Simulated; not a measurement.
# KCrO2: checking a spin model with pencil and paper

Task: from a short table of exchange couplings for KCrO2, derive the molecular field and what follows from it.

Calculated with an electronic-structure code; PBEsol with U = 3.5 eV on Cr d; plane-wave spin-polarised DFT, collinear, PAW, exchange couplings from one run's states; PAW set soft_1.

In doubt: couplings from runs with rigid moments are approximate, which bears on exchange couplings and what follows from them.

### Step 1. Set-up

It takes space group R-3m (No. 166, trigonal). Conventional cell: a = 3.044 Å, b = 3.044 Å, c = 17.892 Å, α = 90.00°, β = 90.00°, γ = 120.00°. K has 6 O at 2.63 Å nearest. Cr has 6 O at 2.04 Å nearest. Nearest to O lie 3 Cr at 2.04 Å and 3 K at 2.63 Å. Farther neighbours and most contacts between anions are not listed.

Structure file:

```cif
data_structure
_symmetry_space_group_name_H-M 'P 1'
_symmetry_Int_Tables_number 1
_cell_length_a 12.4353
_cell_length_b 12.0569
_cell_length_c 12.0569
_cell_angle_alpha 14.505
_cell_angle_beta 14.170
_cell_angle_gamma 14.170
_cell_volume 95.73
loop_
_atom_site_label
_atom_site_type_symbol
_atom_site_fract_x
_atom_site_fract_y
_atom_site_fract_z
_atom_site_occupancy
K1 K 0.00000 0.00000 0.00000 1
K2 K 0.50000 0.00000 0.00000 1
Cr3 Cr 0.75000 0.50000 0.50000 1
Cr4 Cr 0.25000 0.50000 0.50000 1
O5 O 0.88795 0.22410 0.22410 1
O6 O 0.38795 0.22410 0.22410 1
O7 O 0.61205 0.77590 0.77590 1
O8 O 0.11205 0.77590 0.77590 1
```

### Step 2. The couplings

input.yaml

```yaml
crystal:
  lattice:
    - [3.04425, 1.757598557, 11.9281333334]
    - [0.0, 1.757598557, 11.9281333334]
    - [1.522125, -0.8787992785, 11.9281333334]
  atoms:
    - { symbol: K, position: [0.0, 0.0, 0.0] }
    - { symbol: K, position: [0.5, 0.0, 0.0] }
    - { symbol: Cr, position: [0.75, 0.5, 0.5], spin: 2.5 }
    - { symbol: Cr, position: [0.25, 0.5, 0.5], spin: -2.5 }
    - { symbol: O, position: [0.88795, 0.2241, 0.2241] }
    - { symbol: O, position: [0.38795, 0.2241, 0.2241] }
    - { symbol: O, position: [0.61205, 0.7759, 0.7759] }
    - { symbol: O, position: [0.11205, 0.7759, 0.7759] }
magnetization:
  spin_polarized: true
kpoints:
  mp_grid: { grid: [5, 10, 10] }
  band_path:
    path:
      - [0.0, 0.0, 0.0]
      - [0.5, 0.5, 0.5]
      - [1.1594294237, 0.8297147119, 0.5]
      - [0.8405705762, 0.5, 0.1702852881]
      - [0.5, 0.5, 0.0]
      - [0.0, 0.0, 0.0]
      - [0.6702852881, 0.3351426441, 0.0]
    npoints: 11
hamiltonian:
  xc: pbesol
  hubbard:
    sites: [{ species: Cr, l: d, u_eff: 3.5, starting_ns: occupation_matrices }]
    projectors: ortho-atomic
  pseudopotentials: { kind: paw, paw: { folder: soft_1 }, xc_functional: pbe }
scf:
  occupations: { method: fermi_dirac, width: 0.05 }
  lower_state_search: "off"
output:
  write_bands: true
  eigenstates:
    nscf_kmesh: { grid: [5, 10, 10] }
    top_band: c70
    exchange_couplings: { magnetic: [{ species: Cr }] }
checkpoint:
  read: ground.run
```

Started as:

```bash
> dft run input.yaml --threads 4 --pin off --max-ram 8192MiB --backend cpu --events-out ev --progress --plain --runs-dir out
```

Numbers of over 12 decimals in the logs are rounded to 6 here.

What it wrote:

```text
[...]
k-point 1 ↑: bands = [... 31 lower, 8.7375, 8.8861, 9.1502, 9.9376, 13.4363, 13.6952, 14.0975, 14.2666, ... 7 higher]
  k-point 2 ↑: bands = [... 31 lower, 8.6611, 8.9621, 9.3781, 9.9533, 13.0137, 13.6335, 13.9390, 14.6306, ... 7 higher]
  k-point 57 ↓: bands = [... 31 lower, 8.0702, 8.6806, 8.7690, 9.3848, 13.2294, 13.3106, 13.6778, 14.4413, ... 7 higher]
Occupation matrices written to <dir>
[key lines of the parts left out:]
SCF converged after 12 iterations
Magnetization: 0.0000 μB (35.0000 up, 35.0000 down)
Free energy (F): -11974.095409 eV
Fermi energy:    11.457904 eV
```

Wall time 11 min (4 threads of Arm Neoverse V1, shared host); peak memory 2.6 GiB; 43 min of CPU time.

This run about the antiferromagnetic state, at constrained moments, gave the couplings below. The convention is E = −Σ J_ij e_i·e_j over ordered pairs of unit vectors, so every pair counts twice and J > 0 favours parallel moments. The Cr atoms that carry the moments see the same couplings, so one of them stands for all; s is +1 for neighbours whose moment is parallel in this state and −1 for opposed ones.

```
distance (Å)  neighbours z   s  J (meV)
        3.04             6  +1      1.2
        5.27             6  +1  0.00603
        6.09             6  +1   -0.224
```

Shells beyond 6.09 Å are left out: from this cut on the running sum stays, over the next shells, within 2.5 % of the sum out to 11.0 Å, so closeness to the program's value is partly built in; the exercise shows the formula.

### Step 3. Mean-field temperature

Replace the neighbours of one spin by their thermal mean, ⟨e_j⟩ = s_j m ẑ. Since each pair enters the energy twice, the spin feels E = −h e_z with h = 2 J₀ m and J₀ = Σ z s J. A classical unit vector in this field has m = L(h/k_BT), and the Langevin function starts as L(x) ≈ x/3. A solution with m ≠ 0 first appears where 2 J₀/(3 k_BT) = 1.

| distance (Å) | z × s × J | term (meV) | running J₀ (meV) | 2 J₀/3k_B (K) |
| --- | --- | --- | --- | --- |
| 3.04 | 6 × (+1) × (1.2) | 7.20 | 7.20 | 55.7 |
| 5.27 | 6 × (+1) × (0.00603) | 0.0362 | 7.24 | 56.0 |
| 6.09 | 6 × (+1) × (-0.224) | -1.34 | 5.89 | 45.6 |

With k_B = 0.08617 meV/K: T = 2 × 5.892 / (3 × 0.08617) = 45.6 K. The program, summing all shells, gives 46.1 K.

### Step 4. Energies of other orders

The energy of a collinear order is −Σ z s J a spin, with the signs s of that order. Summed by program over every pair out to 11.0 Å, against the free energies of self-consistent runs at a smearing of 0.05 eV (meV a magnetic atom, above «antiferro q=(1/2,1/2,1/2) +−»; q in fractions of the reciprocal vectors of the smallest cell):

| typed order | from the couplings | self-consistent | largest moment (μB) |
| --- | --- | --- | --- |
| ferro + | 0.179 | 0.138 | 2.53 |
| antiferro q=(0,0,1/2) +− | 9.70 | 8.09 | 2.49 |
| antiferro q=(0,1/2,1/2) +− | 9.75 | 8.14 | 2.49 |

### Step 5. What came out

| Item | Value |
| --- | --- |
| J₀ from the table | 5.89 meV |
| mean-field temperature by hand | 45.6 K |
| mean-field temperature of the program | 46.1 K |

In words: The table gives J₀ = 5.89 meV and a mean-field temperature of 45.6 K, 1.2 % from the program's value. Summed by distance, the neighbours at 3.04 Å support the order most, with 7.20 meV. The negative terms, 1 of 3, work against the order and lower J₀ by 1.34 meV together. The couplings miss the energies of the other orders by up to 29 %; leaving out the last 1 Å of pairs moves the sums by under 0.01 meV. Couplings as large as those listed do not join the spins in all three directions, so the real order hangs on weaker ones, and an isotropic model of layers or chains alone would not order above 0 K. Fluctuations lower the estimate: 14.1 K by Tyablikov, against 46.1 K in mean field.

What this leaves open: In sibling runs with other settings (the kind of rotation, the Hubbard U and strain; 12 of 12 at rigid moments) the mean-field temperature, where this order stays the lowest by its couplings, runs from 61.0 to 110 K; it is not, or not firmly, in 6 (U = 1.75 eV on Cr d, isotropic strain -2 %, U = 2.62 eV on Cr d and isotropic strain -4 %, among others). This exercise is set only for crystals whose listed pairs give the program's mean-field value within 4 %, so that agreement is no test of the method. Temperatures are for classical spins of fixed length. The cell is a database entry; whether it is the phase that this substance takes at low temperature was not checked, so the results belong to this structure alone. Left out of this account: 1 Monte Carlo run that failed a check (kept pairs that miss the full mean field or do not join the spins in all directions, a cold end out of equilibrium, or a doubtful anisotropy). The program's own search for lower states was off in the run that this rests on.

[Logs and program files are shortened in this print: banners, set-up blocks, solver, clock and traceback lines can be left out without a mark of their own.]

[Logs are printed without paths, hosts, clocks, repeated set-up lines and the standing remarks that a program may print on its own settings, such as how far it seeks lower states.]

[Hosts, paths, dates, database ids (printed as entryN), source tags and the programs' standing remarks are cut or masked in the printed files.]

[Where a cell is said to come from a database of computed structures, the database is the Materials Project.]
